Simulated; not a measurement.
```json
{"subject": "Optical response of a layer of YLuI2 (model structure)", "lattice_ang": [[3.9, 0.0, 0.0], [-1.95, 3.3775, 0.0], [0.0, 0.0, 37.9224]], "atoms": [["Lu", 0.6667, 0.3333, 0.341], ["I", 0.0, 0.0, 0.3971], ["I", 0.6667, 0.3333, 0.2114], ["Y", 0.0, 0.0, 0.2682]], "method": "DFT, PBE, plane-wave PAW, default files, scalar-relativistic, independent-particle optical response without local fields (and 2 further levels or steps)", "program": "unnamed code", "settings_of_one_run": "response mesh 18×18×1, line width 0.05 eV, carrier damping 0.1 eV, cutoff 420 eV, Fermi-Dirac occupations, smearing width 0.05 eV, geometry relaxed", "cost": "3 runs, 5.8 min in all on 4 threads of Intel Xeon Platinum 8488C (Sapphire Rapids), shared host (the runs of this entry)", "notes": "Values taken over the cell’s volume include its vacuum. The program’s warnings: optics band completion and optics on partly filled bands. The Fermi-Dirac width of 0.05 eV acts as an electron temperature of 580 K in the carriers’ term. The carriers’ damping of 0.1 eV is typed, not computed; it shapes the response at the lowest energies. Spin-orbit coupling is left out although heavy atoms are present.", "results": {"gap_on_the_path": "0 eV", "strongest_absorbance_peak": "5.59 eV", "peak_absorbance": "20.2 %"}}
```

[Logs are printed without paths, hosts, clocks, repeated set-up lines and the standing remarks that a program may print on its own settings, such as how far it seeks lower states.]

[Hosts, paths, dates, database ids (printed as entryN), source tags and the programs' standing remarks are cut or masked in the printed files.]
